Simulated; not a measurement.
## In2O3 (R-3c): In_i (4-fold void), q = +2

How does the lattice of In2O3 (R-3c) respond to In_i (4-fold void) at charge +2, and which states lie at the filling edge? The model is a cell of 80 host atoms with 1 In put in.

Method: plane-wave PAW DFT, r2SCAN; relaxation and single points of a defect supercell at fixed charge in a uniform background.

### Step 1. The structure

The cell holds 81 atoms: 33 In and 48 O. Its edges and angles: a = 11.607 Å, b = 11.607 Å, c = 11.607 Å, α = 56.7°, β = 56.7°, γ = 56.7°. It derives from In2O3 (space group R-3c). Nearest the centre at fractional (0.233, 0.310, 0.176): In81 at 0.00 Å, O9 at 1.93 Å, O5 at 1.93 Å, O6 at 1.93 Å, In3 at 1.93 Å, In1 at 2.49 Å, In24 at 2.53 Å, In12 at 2.69 Å. The cell carries charge +2.

Structure file:

```xyz
81
Lattice="5.5087 3.1804 9.7090 -5.5087 3.1804 9.7090 0.0000 -6.3609 9.7090" Properties=species:S:1:pos:R:3 pbc="T T T"
In    0.0000    0.0000    9.3634
In    0.0000    0.0000   12.4819
In    0.0000    0.0000    5.2001
In    0.0000    0.0000    2.0816
O    -1.9374   -0.1753    6.0681
O     0.8169    1.7655    6.0681
O     1.1205   -1.5902    6.0681
O     1.9374    0.1753    8.4954
O    -1.1205    1.5902    8.4954
O    -0.8169   -1.7655    8.4954
In    0.0000   -3.1804   14.2179
In    0.0000   -3.1804   17.3364
In    0.0000   -3.1804   10.0546
In    0.0000   -3.1804    6.9361
O    -1.9374   -3.3557   10.9226
O     0.8169   -1.4149   10.9226
O     1.1205   -4.7707   10.9226
O     1.9374   -3.0052   13.3499
O    -1.1205   -1.5902   13.3499
O    -0.8169   -4.9460   13.3499
In   -2.7543    1.5902   14.2179
In   -2.7543    1.5902   17.3364
In   -2.7543    1.5902   10.0546
In   -2.7543    1.5902    6.9361
O    -4.6918    1.4149   10.9226
O    -1.9374    3.3557   10.9226
O    -1.6338    0.0000   10.9226
O    -0.8169    1.7655   13.3499
O    -3.8749    3.1804   13.3499
O    -3.5713   -0.1753   13.3499
In   -2.7543   -1.5902   19.0724
In   -2.7543   -1.5902   22.1909
In   -2.7543   -1.5902   14.9091
In   -2.7543   -1.5902   11.7906
O    -4.6918   -1.7655   15.7771
O    -1.9374    0.1753   15.7771
O    -1.6338   -3.1804   15.7771
O    -0.8169   -1.4149   18.2044
O    -3.8749    0.0000   18.2044
O    -3.5713   -3.3557   18.2044
In    2.7543    1.5902   14.2179
In    2.7543    1.5902   17.3364
In    2.7543    1.5902   10.0546
In    2.7543    1.5902    6.9361
O     0.8169    1.4149   10.9226
O     3.5713    3.3557   10.9226
O     3.8749    0.0000   10.9226
O     4.6918    1.7655   13.3499
O     1.6338    3.1804   13.3499
O     1.9374   -0.1753   13.3499
In    2.7543   -1.5902   19.0724
In    2.7543   -1.5902   22.1909
In    2.7543   -1.5902   14.9091
In    2.7543   -1.5902   11.7906
O     0.8169   -1.7655   15.7771
O     3.5713    0.1753   15.7771
O     3.8749   -3.1804   15.7771
O     4.6918   -1.4149   18.2044
O     1.6338    0.0000   18.2044
O     1.9374   -3.3557   18.2044
In    0.0000    3.1804   19.0724
In    0.0000    3.1804   22.1909
In    0.0000    3.1804   14.9091
In    0.0000    3.1804   11.7906
O    -1.9374    3.0052   15.7771
O     0.8169    4.9460   15.7771
O     1.1205    1.5902   15.7771
O     1.9374    3.3557   18.2044
O    -1.1205    4.7707   18.2044
O    -0.8169    1.4149   18.2044
In    0.0000    0.0000   23.9269
In    0.0000    0.0000   27.0454
In    0.0000    0.0000   19.7636
In    0.0000    0.0000   16.6451
O    -1.9374   -0.1753   20.6316
O     0.8169    1.7655   20.6316
O     1.1205   -1.5902   20.6316
O     1.9374    0.1753   23.0589
O    -1.1205    1.5902   23.0589
O    -0.8169   -1.7655   23.0589
In   -0.4264    0.6048    6.9855
```

Known beforehand: the electronic dielectric constant, (5.22, 5.22, 4.98), and the static one, (12.14, 12.14, 15.15), computed on the host (DFPT, PBEsol, on the r2SCAN cell), and a cell off the functional's own equilibrium shifts the ionic part.

The cell's shortest repeat is 11.0 Å.

Spin is on, and the cell's moment is fixed at 1 μB.

### Step 2. Relaxing the atoms, r2SCAN

Each atom starts 0.05 Å or so off its site in a random direction. Forces are taken at one point at (¼, ¼, ¼). The cell holds 2 electrons fewer than the neutral one, with a uniform background that keeps it neutral on the whole. The electron count is odd, so at least one spin is unpaired; this run locks the moment at 1 μB.

qp2_M1.relax/input.yaml

```yaml
crystal:
  lattice:
    - [2.75434774, 1.59022343, 4.85449674]
    - [-2.75434774, 1.59022343, 4.85449674]
    - [0.0, -3.1804468, 4.85449676]
  atoms:
    - { symbol: In, position: [0.64293421, 0.64293421, 0.64293421] }
    - { symbol: In, position: [0.85706579, 0.85706579, 0.85706579] }
    - { symbol: In, position: [0.35706579, 0.35706579, 0.35706579] }
    - { symbol: In, position: [0.14293421, 0.14293421, 0.14293421] }
    - { symbol: O, position: [0.04658888, 0.75, 0.45341112] }
    - { symbol: O, position: [0.75, 0.45341112, 0.04658888] }
    - { symbol: O, position: [0.45341112, 0.04658888, 0.75] }
    - { symbol: O, position: [0.95341112, 0.25, 0.54658888] }
    - { symbol: O, position: [0.54658888, 0.95341112, 0.25] }
    - { symbol: O, position: [0.25, 0.54658888, 0.95341112] }
  supercell: [2, 2, 2]
  defects:
    - { interstitial: { symbol: In, position: [0.232823, 0.310221, 0.176441] } }
total_charge: 2
basis:
  ecutwfc: 500
  xc_grid: 2
hamiltonian:
  xc: r2scan
  pseudopotentials: { kind: paw, paw: { folder: soft_1 } }
kpoints:
  mp_grid: { grid: [1, 1, 1], shift: [0.25, 0.25, 0.25] }
magnetization:
  spin_polarized: true
  initial_magnetization: 1
  spin_locking: { lock_magnetization: hard }
scf:
  occupations: { method: fixed }
  max_iter: 100
output:
  forces: true
  charged_corrections:
    epsilon: [5.22, 5.22, 4.98]
    static_epsilon: [12.14, 12.14, 15.15]
relax:
  f_tol: 0.02
  max_steps: 80
  random_displacement: { amplitude: 0.05, seed: 7375 }
checkpoint:
  write: "../qp2_M1.relax.run"
  compress: false
  write_wavefunctions: true
  write_every: 100000
```

On the command line:

```sh
dft run input.yaml --threads 4 --pin off --max-ram 15073MiB --backend cpu --events-out ev --progress --plain --runs-dir out
```

Numbers of over 12 decimals in the logs are rounded to 6 here.

The program printed:

```text
[... repeated set-up lines and file paths are left out, and long positions are rounded to six places ...]
Warning: This run holds its total moment fixed (magnetization.spin_locking.lock_magnetization: hard) and mixes its density by anderson or broyden (scf.mixing.algorithm, typed or taken by auto). [...]
Engine: dft, aarch64-unknown-linux-gnu
Pseudopotentials: kind: paw
Pseudopotential: In, paw, valence charge 13, recommended cutoff 500 eV (meta_gga), soft_1/In.paw
Pseudopotential: O, paw, valence charge 6, recommended cutoff 500 eV (meta_gga), soft_1/O.paw
Functional definition: r2SCAN
  parameter k0 = 0.174
  parameter k1 = 0.065
  parameter a1 = 4.9479
  exchange = r2scan_x(k0 = k0, k1 = k1, a1 = a1)
  correlation = r2scan_c
Crystal: 81 atoms, lattice volume = 1020.616 Å³
Basis set: ecut = 500 eV, 25859 PW (Γ), exchange–correlation on 180×180×180 points (8 copies of the dense FFT grid, shifted against one another)
Bands: 439, of which v1, the nominal top of the filled ones, is band 358 counted from 1 (357 counted from 0)
Symmetry: 1 space group operations
k-points: 1
Non-local potential: In, projectors of the file, l = 0: 2, l = 1: 2, l = 2: 2, l = 3: 1
Non-local potential: O, projectors of the file, l = 0: 2, l = 1: 2, l = 2: 1
PAW form: soft (Blöchl's): semilocal exchange-correlation on the pseudo side does not see the compensation charge
PAW frozen core: In, regenerated for the run's functional (the file was generated under x = pbe(κ = 0.804, μ = 0.219515), c = pbe(β = 0.066725))
PAW frozen core: O, regenerated for the run's functional (the file was generated under x = pbe(κ = 0.804, μ = 0.219515), c = pbe(β = 0.066725))
PAW one-centre angular grid: In, 590 points (default); XC on 160 Gauss nodes
PAW one-centre angular grid: O, 302 points (default); XC on 160 Gauss nodes
Initial density: superposition of atomic densities (chi_scale 0.1, normalization cell, long waves kept (reshape's long-wave potential 0.40 eV rms))
Starting moments: Σ|m| = 1 μB on 81 of 81 sites
Initial wavefunctions: pseudopotential atomic-orbital guess
Functional: x = r2scan, c = r2scan; τ floored in thin density (d = 2e-4 eV/Å³)
SCF iter   1: F=—  HF=-212521.069615 eV  |F-HF|=—  |Δ(HF+E_count)|=         —  Δρ=3.94e-2 (↑3.88e-2 ↓3.94e-2)  dr2=4.75e1  dr2_τ=9.93e-1  dr2_m=6.16e-2  M=1.000 μB ∫|m|=1.013 μB  β_m=1.20  ethr=3.10e-3  ⟨swp⟩=5.0  Hψ=3022  notcnv=0  defer=156
preconditioner: auto → Resta (q_TF=auto, 2.571 Å⁻¹)  ε∞=4.0  [insulator: Δε(μ)=0.758 eV  Ē_g=17.910 eV  n_scr=294 (ndim 8)  ℏωp=31.1 eV  f_vac=0.000  ε∞_Penn≈4.0]
spin=Collinear: Resta preconditioning applied to the charge; magnetization (m = ρ↑ − ρ↓) channel mixes plain (no charge-response kernel on spin).
SCF iter   2: F=—  HF=-212515.879007 eV  |F-HF|=—  |Δ(HF+E_count)|=    5.19e0  Δρ=2.71e-2 (↑2.71e-2 ↓2.70e-2)  dr2=2.24e1  dr2_τ=1.20e-1  dr2_m=1.11e-3  M=1.000 μB ∫|m|=1.087 μB  β_m=1.20  ethr=3.10e-3  ⟨swp⟩=3.0  Hψ=1674  notcnv=0  defer=157  κ⁻¹=1.0e0(r=1)
SCF iter   3: F=—  HF=-212512.686990 eV  |F-HF|=—  |Δ(HF+E_count)|=    3.19e0  Δρ=9.27e-3 (↑9.15e-3 ↓9.27e-3)  dr2=2.25e0  dr2_τ=3.13e-2  dr2_m=2.05e-3  M=1.000 μB ∫|m|=1.120 μB  β_m=1.20  ethr=3.10e-3  ⟨swp⟩=2.5  Hψ=1354  notcnv=0  defer=158  κ⁻¹=7.4e-2(r=2)
SCF iter   4: F=—  HF=-212512.445567 eV  |F-HF|=—  |Δ(HF+E_count)|=   2.41e-1  Δρ=4.58e-3 (↑4.58e-3 ↓4.55e-3)  dr2=4.62e-1  dr2_τ=9.93e-3  dr2_m=3.74e-4  M=1.000 μB ∫|m|=1.105 μB  β_m=1.20  ethr=3.15e-4  ⟨swp⟩=3.0  Hψ=1662  notcnv=0  defer=159  κ⁻¹=6.4e-3(r=3)
SCF iter   5: F=—  HF=-212512.533840 eV  |F-HF|=—  |Δ(HF+E_count)|=   8.83e-2  Δρ=1.33e-3 (↑1.33e-3 ↓1.24e-3)  dr2=5.82e-2  dr2_τ=6.19e-4  dr2_m=8.39e-4  M=1.000 μB ∫|m|=1.096 μB  β_m=1.20  ethr=6.46e-5  ⟨swp⟩=2.5  Hψ=1397  notcnv=0  defer=159  κ⁻¹=8.1e-4(r=4)
SCF iter   6: F=—  HF=-212512.556032 eV  |F-HF|=—  |Δ(HF+E_count)|=   2.22e-2  Δρ=8.21e-4 (↑7.40e-4 ↓8.21e-4)  dr2=1.60e-2  dr2_τ=1.86e-4  dr2_m=1.97e-4  M=1.000 μB ∫|m|=1.103 μB  β_m=1.20  ethr=8.14e-6  ⟨swp⟩=2.0  Hψ=1232  notcnv=0  defer=159  κ⁻¹=4.6e-4(r=5)
SCF iter   7: F=—  HF=-212512.558099 eV  |F-HF|=—  |Δ(HF+E_count)|=   2.07e-3  Δρ=3.66e-4 (↑3.66e-4 ↓3.54e-4)  dr2=3.48e-3  dr2_τ=5.03e-5  dr2_m=3.49e-5  M=1.000 μB ∫|m|=1.104 μB  β_m=1.20  ethr=2.23e-6  ⟨swp⟩=2.0  Hψ=1014  notcnv=0  defer=159  κ⁻¹=8.9e-5(r=6)
SCF iter   8: F=—  HF=-212512.559111 eV  |F-HF|=—  |Δ(HF+E_count)|=   1.01e-3  Δρ=1.48e-4 (↑1.48e-4 ↓1.46e-4)  dr2=7.18e-4  dr2_τ=1.15e-5  dr2_m=4.17e-6  M=1.000 μB ∫|m|=1.102 μB  β_m=1.20  ethr=4.87e-7  ⟨swp⟩=2.0  Hψ=1561  notcnv=0  defer=156  κ⁻¹=1.5e-5(r=7)
SCF iter   9: F=—  HF=-212512.559420 eV  |F-HF|=—  |Δ(HF+E_count)|=   3.10e-4  Δρ=5.43e-5 (↑5.25e-5 ↓5.43e-5)  dr2=8.87e-5  dr2_τ=1.49e-6  dr2_m=8.37e-7  M=1.000 μB ∫|m|=1.102 μB  β_m=1.20  ethr=1.00e-7  ⟨swp⟩=2.0  Hψ=1404  notcnv=0  defer=159  κ⁻¹=3.0e-6(r=8)
SCF iter  10: F=—  HF=-212512.559487 eV  |F-HF|=—  |Δ(HF+E_count)|=   6.72e-5  Δρ=3.17e-5 (↑3.17e-5 ↓3.13e-5)  dr2=2.31e-5  dr2_τ=5.97e-7  dr2_m=7.09e-8  M=1.000 μB ∫|m|=1.102 μB  β_m=1.20  ethr=1.24e-8  ⟨swp⟩=2.0  Hψ=1380  notcnv=0  defer=159  κ⁻¹=7.6e-7(r=8)
SCF iter  11: F=-212512.559472 eV  HF=-212512.559473 eV  |F-HF|=1.41e-6  |Δ(HF+E_count)|=   1.43e-5  Δρ=1.39e-5 (↑1.39e-5 ↓1.38e-5)  dr2=4.94e-6  dr2_τ=1.01e-7  dr2_m=2.87e-8  M=1.000 μB ∫|m|=1.102 μB  ethr=1.40e-9  ⟨swp⟩=3.5  Hψ=2317  notcnv=0
SCF 1 converged in 11 iterations: F = -212512.559472 eV  dr2 = 4.94e-6
  greatest PAW one-centre occupation: 0.992 electrons in one spin orbital (limit 2), on the In atom at site 2 (counted from 0), in its partial waves of l = 2
relax step   1: F+E_penalty+E_count = -212512.55947176 eV  Δ(F+E_penalty+E_count) = +0.000e0 eV  max|allowed force component| = 2.494e1 eV/Å  Δτ_max = 0.0000 Å  (11 SCF iters, dr2 threshold 1.00e-5 eV, accepted)
[... the SCF cycles and remarks between the steps are left out from here to the last step ...]
relax step   2: F+E_penalty+E_count = -212518.80203032 eV  Δ(F+E_penalty+E_count) = -6.243e0 eV  max|allowed force component| = 7.173e0 eV/Å  Δτ_max = 0.1949 Å  (8 SCF iters, dr2 threshold 1.00e-4 eV, accepted)
relax step   3: F+E_penalty+E_count = -212522.52697403 eV  Δ(F+E_penalty+E_count) = -3.725e0 eV  max|allowed force component| = 2.882e0 eV/Å  Δτ_max = 0.1930 Å  (10 SCF iters, dr2 threshold 1.00e-4 eV, accepted)
relax step   4: F+E_penalty+E_count = -212524.01171493 eV  Δ(F+E_penalty+E_count) = -1.485e0 eV  max|allowed force component| = 1.348e0 eV/Å  Δτ_max = 0.1949 Å  (8 SCF iters, dr2 threshold 1.00e-4 eV, accepted)
relax step   5: F+E_penalty+E_count = -212524.82341290 eV  Δ(F+E_penalty+E_count) = -8.117e-1 eV  max|allowed force component| = 8.974e-1 eV/Å  Δτ_max = 0.2000 Å  (9 SCF iters, dr2 threshold 1.00e-4 eV, accepted)
relax step   6: F+E_penalty+E_count = -212525.16844290 eV  Δ(F+E_penalty+E_count) = -3.450e-1 eV  max|allowed force component| = 1.800e-2 eV/Å  Δτ_max = 0.1963 Å  (9 SCF iters, dr2 threshold 1.00e-4 eV, accepted)
iter 1 solved again at ethr=2.25e-10 eV; its pass at ethr=3.10e-3 eV (dr2=1.61e-6 eV) is discarded
SCF iter   1: F=—  HF=-212525.168443 eV  |F-HF|=—  |Δ(HF+E_count)|=         —  Δρ=7.43e-6 (↑7.43e-6 ↓7.18e-6)  dr2=1.61e-6  dr2_τ=1.97e-8  dr2_m=1.46e-8  M=1.000 μB ∫|m|=1.084 μB  β_m=1.20  ethr=2.25e-10  ⟨swp⟩=1.0  Hψ=2212  notcnv=0  defer=155
SCF iter   2: F=—  HF=-212525.168443 eV  |F-HF|=—  |Δ(HF+E_count)|=   4.61e-8  Δρ=5.19e-6 (↑5.17e-6 ↓5.19e-6)  dr2=8.86e-7  dr2_τ=1.00e-8  dr2_m=5.36e-10  M=1.000 μB ∫|m|=1.084 μB  β_m=1.20  ethr=2.25e-10  ⟨swp⟩=2.0  Hψ=1072  notcnv=0  defer=155  κ⁻¹=1.0e0(r=1)
SCF iter   3: F=—  HF=-212525.168443 eV  |F-HF|=—  |Δ(HF+E_count)|=   2.53e-7  Δρ=2.22e-6 (↑2.07e-6 ↓2.22e-6)  dr2=1.90e-7  dr2_τ=1.73e-9  dr2_m=2.54e-9  M=1.000 μB ∫|m|=1.084 μB  β_m=1.20  ethr=1.24e-10  ⟨swp⟩=2.0  Hψ=1418  notcnv=0  defer=155  κ⁻¹=6.9e-2(r=2)
SCF iter   4: F=—  HF=-212525.168443 eV  |F-HF|=—  |Δ(HF+E_count)|=   1.10e-7  Δρ=1.10e-6 (↑1.10e-6 ↓9.65e-7)  dr2=5.14e-8  dr2_τ=3.06e-10  dr2_m=8.93e-10  M=1.000 μB ∫|m|=1.084 μB  β_m=1.20  ethr=1.40e-11  ⟨swp⟩=3.0  Hψ=2310  notcnv=0  κ⁻¹=5.5e-2(r=3)
SCF iter   5: F=-212525.168443 eV  HF=-212525.168443 eV  |F-HF|=1.01e-8  |Δ(HF+E_count)|=   1.14e-8  Δρ=4.97e-7 (↑4.93e-7 ↓4.97e-7)  dr2=9.96e-9  dr2_τ=7.70e-11  dr2_m=2.95e-11  M=1.000 μB ∫|m|=1.084 μB  ethr=7.18e-12  ⟨swp⟩=3.0  Hψ=2173  notcnv=0
SCF 7 converged in 5 iterations: F = -212525.168443 eV  dr2 = 9.96e-9
relax step   7: F+E_penalty+E_count = -212525.16844340 eV  Δ(F+E_penalty+E_count) = -5.000e-7 eV  max|allowed force component| = 1.796e-2 eV/Å  Δτ_max = 0.0000 Å  (5 SCF iters, accepted)
NSCF: frozen V_eff on 1 k-points
the band table was solved once a step of the walk had ended and its energy, with any forces and stress, was formed, with the checks that follow a solve (3407 applications of the Hamiltonian). They found nothing against the state; [...]
iter 1 solved again at ethr=1.37e-12 eV; its pass at ethr=3.10e-3 eV (dr2=9.78e-9 eV) is discarded
SCF iter   1: F=—  HF=-212525.168443 eV  |F-HF|=—  |Δ(HF+E_count)|=         —  Δρ=4.99e-7 (↑4.94e-7 ↓4.99e-7)  dr2=9.99e-9  dr2_τ=7.70e-11  dr2_m=2.96e-11  M=1.000 μB ∫|m|=1.084 μB  β_m=1.20  ethr=1.37e-12  ⟨swp⟩=2.0  Hψ=3149  notcnv=0
SCF iter   2: F=-212525.168443 eV  HF=-212525.168443 eV  |F-HF|=3.93e-9  |Δ(HF+E_count)|=   4.37e-9  Δρ=3.52e-7 (↑3.52e-7 ↓3.49e-7)  dr2=5.68e-9  dr2_τ=3.46e-11  dr2_m=2.05e-12  M=1.000 μB ∫|m|=1.084 μB  ethr=1.37e-12  ⟨swp⟩=2.0  Hψ=1601  notcnv=0
SCF 8 converged in 2 iterations: F = -212525.168443 eV  dr2 = 5.68e-9
NSCF: frozen V_eff on 1 k-points
the band table was solved once a step of the walk had ended and its energy, with any forces and stress, was formed, with the checks that follow a solve (2409 applications of the Hamiltonian). They found nothing against the state; [...]
SCF converged after 2 iterations
Stability not checked: this state was not tested for a lower state beside it, because the mixer in use, unlike msr1, does not test its closes by its own steps (another_mixer; see scf.mixing.algorithm and scf.lower_state_search)
Magnetization: 1.0000 μB (358.0000 up, 357.0000 down)
Absolute magnetization: 1.0545 μB (∫|ρ↑−ρ↓|, with the PAW one-centre terms)
Spin contamination: 0.0001 ħ² per cell (⟨S²⟩ above its minimum at these occupations)
Per-site moments (μB) at R_I (Å): [(0.00341681, 0.862904), (0.00395896, 0.856071), (0.00342199, 0.862787), [... 78 left out ...]
Free energy (F): -212525.168443 eV
Harris-Foulkes:  -212525.168443 eV  (|F-HF|=3.93e-9)
Internal energy: -212525.168443 eV  (E = F + TS)
E sigma→0 (E₀):  -212525.168443 eV
Fermi energy:    10.902414 (↑ 10.902414, ↓ 8.837283) eV
--- Per-component energies (eV) ---
  E_band       = -25.012772
  E_kinetic    = 15419.516362
  E_local      = -45502.017654  (includes V_loc(G=0)·N_el)
  E_nonlocal   = 13384.029701
  E_hartree    = 17976.011452
  E_xc         = -7685.396303
  E_vxc        = -7928.084655  (∫ρ·V_xc dr)
  E_paw        = -147849.501062  (= ΣΔE_a)
  E_vpaw       = -11861.124315  (= ΣTr[D̂ρ^β])
  E_aug_tail   = 0.009131  (compensation charges beyond the density's cutoff)
  E_vtau       = 510.638372  (kinetic-family band-sum trace: ∫τ·v_τ [+ j·A + Jᵃ·Aᵃ] dr)
  E_ewald      = -58298.150032
  E_core_change = 30.329962  (= ΣΔE_core)
  E_smearing   = -0.000000  (= −TS)
  E_closure    = -0.000000  (closes the sum)
  E_deformation_potential = 36.178802  (in the stress; not in F)
  Σ components = -212525.168443   (vs F -212525.168443, Δ=0.00e0)
--- Forces (eV/Å), atoms counted from 1 ---
  atom   1  In     0.00202345     0.00230947     0.00289849
  atom   2  In    -0.00289852    -0.00216516    -0.00522405
  atom   3  In     0.00489653    -0.01002109    -0.00756636
  [... 1 atom left out ...]
  atom   5  O      0.00114060     0.01656161     0.00947494
  atom   6  O      0.00159762    -0.00003715     0.00574393
  [... 1 atom left out ...]
  atom   8  O     -0.00340863    -0.01333658    -0.00025181
  atom   9  O     -0.00304562     0.00658641    -0.01441577
  atom  10  O     -0.00169621     0.00007025    -0.00891967
  [... 1 atom left out ...]
  atom  12  In    -0.00063262     0.00039442    -0.00156171
  [... 11 atoms left out ...]
  atom  24  In    -0.00223772    -0.01516785     0.00922849
  [... 56 atoms left out ...]
  atom  81  In     0.00448737    -0.00999889     0.00707429
  max |Σ_I F_I| component: 7.77e-4 eV/Å
--- Charged-cell corrections in eV (Makov–Payne, q = +2.000 e, ε = [12.140, 12.140, 15.150]) ---
  F (periodic)     = -212525.168443  (uncorrected; the corrections below are reported, never added to it)
  E_corr1          = +0.631998  (monopole, q²α_M/2ε̄L, of the cell on which ε is isotropic)
  F Makov-Payne    = -212524.536445  (F + E_corr1; no measured alignment; for a localised charge, not one spread in a band: unchecked)
  no potential alignment in this run, which stands beside a crystal: run the host's input off dft write-host-input, and read the two finished runs by dft place-levels (neither reads a slab, a wire or a sheet, whose cell leaves a vacuum)
--- Band table (eV) ---
  k-point 0 ↑: bands = ["-9.8281", "-9.5288", "-9.4130", "-9.3612", [... 431 left out ...] "20.0707", "20.1724", "20.1731", "20.2973"]
  k-point 0 ↓: bands = ["-9.8109", "-9.5121", "-9.3976", "-9.3452", [... 431 left out ...] "20.1023", "20.2030", "20.2037", "20.3285"]
--- Relaxed structure (7 steps of the walk, 7 accepted, 0 SCFs on fresh bases) ---
  F+E_penalty+E_count = -212525.16844340 eV   max|allowed force component| = 1.796e-2 eV/Å
  atoms:
    - { symbol: In, position: [0.340439, 0.342064, 0.340091] }
    - { symbol: In, position: [0.438980, 0.440759, 0.438706] }
    - { symbol: In, position: [0.158281, 0.159957, 0.157851] }
    [... 1 atom left out ...]
    - { symbol: O, position: [0.040912, 0.364251, 0.215803] }
    - { symbol: O, position: [0.362495, 0.218058, 0.040353] }
    [... 1 atom left out ...]
    - { symbol: O, position: [0.457829, 0.138079, 0.281561] }
    - { symbol: O, position: [0.282622, 0.459517, 0.135757] }
    - { symbol: O, position: [0.136310, 0.284179, 0.457133] }
    [... 1 atom left out ...]
    - { symbol: In, position: [0.431272, 0.436140, 0.921567] }
    [... 11 atoms left out ...]
    - { symbol: In, position: [0.064462, 0.578413, 0.066827] }
    [... 56 atoms left out ...]
    - { symbol: In, position: [0.249379, 0.251398, 0.248524] }
```

It took 13 min on 4 threads of Arm Neoverse V2, shared host; peak memory 6.7 GiB; 52 min of CPU time.

Relaxation path:

```
step  energy less that of the first step (eV)  largest force component (eV/Å)
   1                                   0.0000                         24.9436
   2                                  -6.2426                          7.1733
   3                                  -9.9675                          2.8823
   4                                 -11.4522                          1.3484
   5                                 -12.2639                          0.8974
   6                                 -12.6090                          0.0180
   7                                 -12.6090                          0.0180
```

The atoms that moved most (Å, from the sites as typed, ahead of the random displacement, the mean shift of all atoms taken out):

```
atom      dx      dy      dz  length
In81   0.420  -0.594   0.292   0.784
 In3  -0.005   0.007  -0.575   0.575
 In1  -0.005   0.006   0.568   0.568
 In4  -0.004   0.007  -0.328   0.328
 In2  -0.005   0.006   0.322   0.322
 O48  -0.128   0.005  -0.235   0.267
 O20   0.056   0.113  -0.235   0.267
 O29   0.058  -0.102  -0.237   0.264
```

The largest force component ends at 0.0180 eV/Å, within the tolerance of 0.02 eV/Å. The energy fell by 12.61 eV, counted from the randomly displaced start.

Neighbours of In81 at the end:

```
atom  distance (Å)
  O9         2.166
  O6         2.167
  O5         2.167
  O8         2.168
 O10         2.168
  O7         2.169
 In3         2.653
 In1         2.653
```

[end of part 1 of 2]

[Logs are printed without paths, hosts, clocks, repeated set-up lines and the standing remarks that a program may print on its own settings, such as how far it seeks lower states.]

[Hosts, paths, dates, database ids (printed as entryN), source tags and the programs' standing remarks are cut or masked in the printed files.]

[A defect's name tells the site on which it was built; relaxed atoms can leave that site.]

[For some hosts the program warned that the k-mesh of the response run may be too coarse for force constants and the static dielectric constant; such warnings are not shown here.]
